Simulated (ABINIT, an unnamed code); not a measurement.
# Rhodium (Fm-3m): electron-phonon coupling, part 3 of 6

How strong is the electron-phonon coupling in Rhodium (Fm-3m)?

ABINIT 10.8.3; DFT PBE, scalar-relativistic, plane waves, PseudoDojo norm-conserving pseudopotentials.

So far. Step 3 (Relaxing the cell and atoms): The volume changes by +3.0 % in this run and stands +3.0 % from the first cell. Step 4 (Self-consistent run for the response): The cell stands at -1.2 GPa: the relaxation ran with a smoothed and higher cutoff, and the difference is a stress of the finite basis. The relaxed cell has a = 3.833 Å (conventional setting).

The database entry behind the starting cell differs from later determinations by our own check (an axis about 0.2 % short against later determinations), so it need not match the best structure at ambient conditions.

## Step 7: Interpolated phonon bands

anaddb transforms the dynamical matrices to force constants and back along the path; points of the mesh come back as solved, but for the sum rule and, in polar crystals, the LO-TO term at Γ; the rest is interpolation.

anaddb.abi reads:

```
ddb_filepath "all_DDB"
output_file "anaddb.abo"
outdata_prefix "anaddb"
ifcflag 1
ngqpt 6 6 6
nqshft 1
q1shft 0.0 0.0 0.0
asr 1
chneut 0
dipdip 0
dipquad 0
quadquad 0
enunit 0
eivec 0
nph1l 62
qph1l 
    0.0 0.0 0.0 1.0
    0.05 0.0 0.05 1.0
    0.1 0.0 0.1 1.0
    0.15 0.0 0.15 1.0
    0.2 0.0 0.2 1.0
    0.25 0.0 0.25 1.0
    0.3 0.0 0.3 1.0
    0.35 0.0 0.35 1.0
    0.4 0.0 0.4 1.0
    0.45 0.0 0.45 1.0
    0.5 0.0 0.5 1.0
    0.5125 0.025 0.5125 1.0
    0.525 0.05 0.525 1.0
    0.5375 0.075 0.5375 1.0
    0.55 0.1 0.55 1.0
    0.5625 0.125 0.5625 1.0
    0.575 0.15 0.575 1.0
    0.5875 0.175 0.5875 1.0
    0.6 0.2 0.6 1.0
    0.6125 0.225 0.6125 1.0
    0.625 0.25 0.625 1.0
    0.375 0.375 0.75 1.0
    0.3375 0.3375 0.675 1.0
    0.3 0.3 0.6 1.0
    0.2625 0.2625 0.525 1.0
    0.225 0.225 0.45 1.0
    0.1875 0.1875 0.375 1.0
    0.15 0.15 0.3 1.0
    0.1125 0.1125 0.225 1.0
    0.075 0.075 0.15 1.0
    0.0375 0.0375 0.075 1.0
    0.0 0.0 0.0 1.0
    0.05 0.05 0.05 1.0
    0.1 0.1 0.1 1.0
    0.15 0.15 0.15 1.0
    0.2 0.2 0.2 1.0
    0.25 0.25 0.25 1.0
    0.3 0.3 0.3 1.0
    0.35 0.35 0.35 1.0
    0.4 0.4 0.4 1.0
    0.45 0.45 0.45 1.0
    0.5 0.5 0.5 1.0
    0.5 0.475 0.525 1.0
    0.5 0.45 0.55 1.0
    0.5 0.425 0.575 1.0
    0.5 0.4 0.6 1.0
    0.5 0.375 0.625 1.0
    0.5 0.35 0.65 1.0
    0.5 0.325 0.675 1.0
    0.5 0.3 0.7 1.0
    0.5 0.275 0.725 1.0
    0.5 0.25 0.75 1.0
    0.5 0.225 0.725 1.0
    0.5 0.2 0.7 1.0
    0.5 0.175 0.675 1.0
    0.5 0.15 0.65 1.0
    0.5 0.125 0.625 1.0
    0.5 0.1 0.6 1.0
    0.5 0.075 0.575 1.0
    0.5 0.05 0.55 1.0
    0.5 0.025 0.525 1.0
    0.5 0.0 0.5 1.0
```

mrgddb.in reads:

```
all_DDB
merged
16
dfpt_gammao_DDB
dfpt_qo_DS1_DDB
dfpt_qo_DS2_DDB
dfpt_qo_DS3_DDB
dfpt_qo_DS4_DDB
dfpt_qo_DS5_DDB
dfpt_qo_DS6_DDB
dfpt_qo_DS7_DDB
dfpt_qo_DS8_DDB
dfpt_qo_DS9_DDB
dfpt_qo_DS10_DDB
dfpt_qo_DS11_DDB
dfpt_qo_DS12_DDB
dfpt_qo_DS13_DDB
dfpt_qo_DS14_DDB
dfpt_qo_DS15_DDB
```

Run with:

```console
mrgddb < mrgddb.in > mrgddb.log
OMP_NUM_THREADS=1 anaddb anaddb.abi > anaddb.log
```

Numbers of over 12 decimals in the logs are rounded to 6 here.

anaddb.abo, the main output file:

```text
[banners, grids, parts of the stress and lines that vanish by symmetry left out]
-outvars_anaddb: echo values of input variables ----------------------

 Flags :
[...]
Phonon wavevector (reduced coordinates) :  0.00000  0.00000  0.00000
 Phonon energies in Hartree :
[...]
Phonon frequencies in cm-1    :
-  0.000000E+00  0.000000E+00  0.000000E+00
[...]
Phonon wavevector (reduced coordinates) :  0.05000  0.00000  0.05000
 Phonon energies in Hartree :
[...]
Phonon frequencies in cm-1    :
-  3.309616E+01  3.309616E+01  5.167710E+01
[...]
Phonon wavevector (reduced coordinates) :  0.10000  0.00000  0.10000
 Phonon energies in Hartree :
[...]
Phonon frequencies in cm-1    :
-  6.402412E+01  6.402412E+01  9.989301E+01
[...]
Phonon wavevector (reduced coordinates) :  0.15000  0.00000  0.15000
 Phonon energies in Hartree :
[...]
Phonon frequencies in cm-1    :
-  9.088147E+01  9.088147E+01  1.414636E+02
[...]
Phonon wavevector (reduced coordinates) :  0.20000  0.00000  0.20000
 Phonon energies in Hartree :
[...]
Phonon frequencies in cm-1    :
-  1.128490E+02  1.128490E+02  1.741760E+02
  Phonon wavevector (reduced coordinates) :  0.25000  0.00000  0.25000
 Phonon energies in Hartree :
[...]
Phonon frequencies in cm-1    :
-  1.306316E+02  1.306316E+02  1.973902E+02
  Phonon wavevector (reduced coordinates) :  0.30000  0.00000  0.30000
 Phonon energies in Hartree :
[...]
Phonon frequencies in cm-1    :
-  1.455869E+02  1.455869E+02  2.119529E+02
  Phonon wavevector (reduced coordinates) :  0.35000  0.00000  0.35000
 Phonon energies in Hartree :
[...]
Phonon frequencies in cm-1    :
-  1.584132E+02  1.584132E+02  2.196926E+02
  Phonon wavevector (reduced coordinates) :  0.40000  0.00000  0.40000
 Phonon energies in Hartree :
[...]
Phonon frequencies in cm-1    :
-  1.687677E+02  1.687677E+02  2.229302E+02
  Phonon wavevector (reduced coordinates) :  0.45000  0.00000  0.45000
 Phonon energies in Hartree :
[...]
Phonon frequencies in cm-1    :
-  1.756804E+02  1.756804E+02  2.238885E+02
  Phonon wavevector (reduced coordinates) :  0.50000  0.00000  0.50000
 Phonon energies in Hartree :
[...]
Phonon frequencies in cm-1    :
-  1.781332E+02  1.781332E+02  2.240466E+02
  Phonon wavevector (reduced coordinates) :  0.51250  0.02500  0.51250
 Phonon energies in Hartree :
[...]
Phonon frequencies in cm-1    :
-  1.777236E+02  1.785333E+02  2.236440E+02
  Phonon wavevector (reduced coordinates) :  0.52500  0.05000  0.52500
 Phonon energies in Hartree :
[...]
Phonon frequencies in cm-1    :
-  1.765194E+02  1.796445E+02  2.224552E+02
  Phonon wavevector (reduced coordinates) :  0.53750  0.07500  0.53750
 Phonon energies in Hartree :
[...]
Phonon frequencies in cm-1    :
-  1.745915E+02  1.812233E+02  2.205353E+02
[...]
Phonon wavevector (reduced coordinates) :  0.50000  0.17500  0.67500
 Phonon energies in Hartree :
[...]
Phonon frequencies in cm-1    :
-  1.733355E+02  1.898707E+02  2.023701E+02
  Phonon wavevector (reduced coordinates) :  0.50000  0.15000  0.65000
 Phonon energies in Hartree :
[...]
Phonon frequencies in cm-1    :
-  1.734630E+02  1.874674E+02  2.056086E+02
  Phonon wavevector (reduced coordinates) :  0.50000  0.12500  0.62500
 Phonon energies in Hartree :
[...]
Phonon frequencies in cm-1    :
-  1.739500E+02  1.850194E+02  2.094275E+02
  Phonon wavevector (reduced coordinates) :  0.50000  0.10000  0.60000
 Phonon energies in Hartree :
[...]
Phonon frequencies in cm-1    :
-  1.748116E+02  1.827269E+02  2.135661E+02
  Phonon wavevector (reduced coordinates) :  0.50000  0.07500  0.57500
 Phonon energies in Hartree :
[...]
Phonon frequencies in cm-1    :
-  1.759174E+02  1.807819E+02  2.175907E+02
  Phonon wavevector (reduced coordinates) :  0.50000  0.05000  0.55000
 Phonon energies in Hartree :
[...]
Phonon frequencies in cm-1    :
-  1.770199E+02  1.793249E+02  2.209814E+02
  Phonon wavevector (reduced coordinates) :  0.50000  0.02500  0.52500
 Phonon energies in Hartree :
[...]
Phonon frequencies in cm-1    :
-  1.778336E+02  1.784325E+02  2.232490E+02
  Phonon wavevector (reduced coordinates) :  0.50000  0.00000  0.50000
 Phonon energies in Hartree :
[...]
Phonon frequencies in cm-1    :
-  1.781332E+02  1.781332E+02  2.240466E+02
-
```

Read from the output:

```yaml
lowest_frequency_on_the_path: 0 cm⁻¹
```

Anaddb. Phonon branches along the path, in cm⁻¹:

| point | branch 1 | branch 2 | branch 3 |
| --- | --- | --- | --- |
| Γ | 0 | 0 | 0 |
| halfway | 131 | 131 | 197 |
| X | 178 | 178 | 224 |
| halfway | 169 | 184 | 215 |
| U | 152 | 184 | 196 |
| jump to K | 152 | 184 | 196 |
| halfway | 121 | 148 | 200 |
| Γ | 0 | 0 | 0 |
| halfway | 97 | 97 | 192 |
| L | 134 | 134 | 233 |
| halfway | 159 | 162 | 212 |
| W | 174 | 196 | 196 |
| halfway | 174 | 185 | 209 |
| X | 178 | 178 | 224 |

The phonon branches as a text plot (rows in cm⁻¹):

```
    228 |           **                         ******
    218 |        ***  **                      *      *        ***
    209 |       *       *    ***             *        **     *
    199 |      *         ** *   *                       *****
    189 |              *****                *            * ***
    180 |           ***     *    *                      *     ***
    170 |    **   **   *     **            *           *******
    160 |        *      **     *                     **
    150 |       *         *     * **                **
    141 |   *              **                     ***
    131 |      *             *** *        *     ***
    121 |                       *             **
    112 |    **                  *           *
    102 |  *                      ***
     92 |   *                            *  *
     82 |                         **       *
     73 |                           *     *
     63 |  *                        *
     53 | *                          *   *
     44 |                               *
     34 | *                          *
     24 |                               *
     15 |
      5 |*                            **
         Γ           X  U|K            Γ         L        W     X
```

All branches are real along the path.

## Step 8: Density of states

Sums over the zone need many more wavevectors than were solved, so the interpolation is sampled on a dense mesh.

anaddb.abi reads:

```
ddb_filepath "all_DDB"
output_file "anaddb.abo"
outdata_prefix "anaddb"
ifcflag 1
ngqpt 6 6 6
nqshft 1
q1shft 0.0 0.0 0.0
asr 1
chneut 0
dipdip 0
dipquad 0
quadquad 0
prtdos 2
ng2qpt 20 20 20
dosdeltae 4.5563e-06
ntemper 11
temperinc 100.0
tempermin 0.0
```

Run with:

```console
OMP_NUM_THREADS=1 anaddb anaddb.abi > anaddb.log
```

anaddb.abo, the main output file:

```text
-outvars_anaddb: echo values of input variables ----------------------

 Flags :
     ifcflag         1
 Miscellaneous information :
         asr         1
      chneut         0
 Interatomic Force Constants Inputs :
      dipdip         0
     dipquad         0
    quadquad         0
      ifcana         0
      ifcout         0
 Description of grid 1 :
        brav         1
       ngqpt         6         6         6
      nqshft         1
      q1shft
                     0.00000000E+00  0.00000000E+00  0.00000000E+00
 Phonon DOS information :
   dosdeltae  4.55630000E-06
    dossmear  4.55633525E-06
 Description of grid 2 (Fourier interp. or BZ sampling):
      ng2qpt        20        20        20
      ngrids         4
      q2shft         0.00000000E+00  0.00000000E+00  0.00000000E+00

================================================================================

 read the DDB information and perform some checks

  ==== Info on the Cryst% object ====
 Real(R)+Recip(G) space primitive vectors, cartesian coordinates (Bohr,Bohr^-1):
 R(1)=  0.0000000  3.6219852  3.6219852  G(1)= -0.1380458  0.1380458  0.1380458
 R(2)=  3.6219852  0.0000000  3.6219852  G(2)=  0.1380458 -0.1380458  0.1380458
 R(3)=  3.6219852  3.6219852  0.0000000  G(3)=  0.1380458  0.1380458 -0.1380458
 Unit cell volume ucvol=  9.5032035E+01 bohr^3
 Angles (23,13,12)=  6.00000000E+01  6.00000000E+01  6.00000000E+01 degrees
 Time-reversal symmetry is present
 Reduced atomic positions [iatom, xred, symbol]:
    1)    0.0000000  0.0000000  0.0000000  Rh

 DDB file with 16 blocks has been read.

================================================================================

 Calculation of the interatomic forces

       Homogeneous q point set in the B.Z.
 Grid q points  :      216
 greater than 80, so only write 20 of them
  1)   0.00000000E+00  0.00000000E+00  0.00000000E+00
  2)   1.66666667E-01  0.00000000E+00  0.00000000E+00
  3)   3.33333333E-01  0.00000000E+00  0.00000000E+00
  4)   5.00000000E-01  0.00000000E+00  0.00000000E+00
  5)  -3.33333333E-01  0.00000000E+00  0.00000000E+00
  6)  -1.66666667E-01  0.00000000E+00  0.00000000E+00
  7)   0.00000000E+00  1.66666667E-01  0.00000000E+00
  8)   1.66666667E-01  1.66666667E-01  0.00000000E+00
  9)   3.33333333E-01  1.66666667E-01  0.00000000E+00
 10)   5.00000000E-01  1.66666667E-01  0.00000000E+00
 11)  -3.33333333E-01  1.66666667E-01  0.00000000E+00
 12)  -1.66666667E-01  1.66666667E-01  0.00000000E+00
 13)   0.00000000E+00  3.33333333E-01  0.00000000E+00
 14)   1.66666667E-01  3.33333333E-01  0.00000000E+00
 15)   3.33333333E-01  3.33333333E-01  0.00000000E+00
 16)   5.00000000E-01  3.33333333E-01  0.00000000E+00
 17)  -3.33333333E-01  3.33333333E-01  0.00000000E+00
 18)  -1.66666667E-01  3.33333333E-01  0.00000000E+00
 19)   0.00000000E+00  5.00000000E-01  0.00000000E+00
 20)   1.66666667E-01  5.00000000E-01  0.00000000E+00

 The interatomic forces have been obtained

================================================================================

 Calculation of phonon density of states

 Average speed of sound partial sums:     0.1830583706E-02 (at units)
-                                   =           4.0048 [km/s]

 Debye frequency from partial sums:     0.1563567302E-02 (Ha)
-                                 =     0.1028777864E+02 (THz)
-Debye temperature from partial sums:     0.4937355037E+03 (K)

 Average speed of sound:     0.2123143629E-02 (at units)
-                      =           4.6448 [km/s]

 Debye frequency from DOS:     0.1813453242E-02 (Ha)
-                        =     0.1193194914E+02 (THz)
-Debye temperature from DOS:     0.5726432424E+03 (K)

-
```

Numbers from this step:

| Quantity | Value |
| --- | --- |
| share of modes beyond 3i cm⁻¹ on the dense interpolated mesh | 0 |
| zero-point energy per atom | 31.38 meV |
| heat capacity at 300 K | 23.58 J/(mol atoms K) |
| vibrational entropy at 300 K | 31.56 J/(mol atoms K) |

Tetrahedra. The phonon density of states by wavenumber; read off at these points:

wavenumber (cm⁻¹), phonon density of states (1/cm⁻¹/cell) and a bar:
```
      0.0     0.0000 
     10.0     0.0000 
     20.0     0.0000 
     30.0     0.0002 
     40.0     0.0003 
     50.0     0.0007 
     60.0     0.0009 #
     70.0     0.0015 #
     80.0     0.0021 #
     90.0     0.0030 ##
    100.0     0.0045 ###
    110.0     0.0066 ####
    120.0     0.0100 ######
    130.0     0.0158 #########
    140.0     0.0246 ###############
    150.0     0.0305 ##################
    160.0     0.0367 ######################
    170.0     0.0426 #########################
    173.0     0.0503 ##############################
    180.0     0.0249 ###############
    190.0     0.0078 #####
    200.0     0.0214 #############
    210.0     0.0326 ###################
    213.0     0.0441 ##########################
    220.0     0.0254 ###############
    230.0     0.0043 ###
    240.0     0.0000
```

Harmonic thermodynamic functions per atom, summed over the density of states scaled to three modes an atom; melting is ignored. Thermodynamic functions:

| T (K) | F_vib (meV/atom) | S (J/mol-atom/K) | C_V (J/mol-atom/K) |
| --- | --- | --- | --- |
| 0 | 31.38 | 0 | 0 |
| 50 | 31.19 | 1.685 | 5.324 |
| 100 | 28.54 | 8.917 | 15.6 |
| 200 | 11.96 | 22.28 | 22.01 |
| 300 | -16.22 | 31.56 | 23.58 |
| 400 | -52.65 | 38.44 | 24.16 |
| 500 | -95.39 | 43.86 | 24.44 |
| 600 | -143.2 | 48.33 | 24.59 |
| 700 | -195.3 | 52.13 | 24.68 |
| 800 | -251.1 | 55.43 | 24.75 |
| 900 | -310.1 | 58.35 | 24.79 |
| 1000 | -372 | 60.96 | 24.82 |

At 300 K the heat capacity has reached 95 % of the Dulong-Petit value.

## Step 9: Levels on a dense mesh

The coupling is a sum over pairs of states at the Fermi level and needs a much denser mesh than the density does.

nscf.abi reads:

```
# bands on a dense mesh
iscf -2
getden_filepath "gso_DEN"
tolwfr 1.0d-16
nbdbuf 2
prtwf 1

# basis, mesh and filling
ecut 40.0
ngkpt 24 24 24
nshiftk 1
shiftk 0.0 0.0 0.0
istwfk *1
occopt 7
tsmear 0.01
nband 15
nstep 100
diemac 1000000.0
prtebands 0
prtgsr 0

# cell and atoms
acell 3*1.0 Angstrom
rprim 
    0.0 1.916672051 1.916672051
    1.916672051 0.0 1.916672051
    1.916672051 1.916672051 0.0
ntypat 1
znucl 45
natom 1
typat 1
xred 
    0.0 0.0 0.0
pp_dirpath "./pseudo"
pseudos "Rh.upf"
```

Run with:

```console
OMP_NUM_THREADS=1 mpirun -n 16 abinit nscf.abi > nscf.log
```

nscf.abo, the main output file:

```text
[banners, grids, parts of the stress and lines that vanish by symmetry left out]
- input  file    -> nscf.abi
- output file    -> nscf.abo
- root for input  files -> nscfi
[...]
Symmetries : space group Fm -3 m (#225); Bravais cF (face-center cubic)
[...]
mpw =        1174          nfft =       27000          nkpt =         413
[...]
== DATASET  1 ==================================================================
[...]
cutoff_energies: {ecut:  40.0, pawecutdg:  -1.0, }
[...]
-outvars: echo values of variables after computation
            acell      1.8897261259E+00  1.8897261259E+00  1.8897261259E+00 Bohr
================================================================================
```

[end of part 3 of 6]

[Host names and launcher messages were left out of these logs when they were recorded.]

[Logs are printed without paths, hosts, clocks, repeated set-up lines and the standing remarks that a program may print on its own settings, such as how far it seeks lower states.]

[Hosts, paths, dates, database ids (printed as entryN), source tags and the programs' standing remarks are cut or masked in the printed files.]
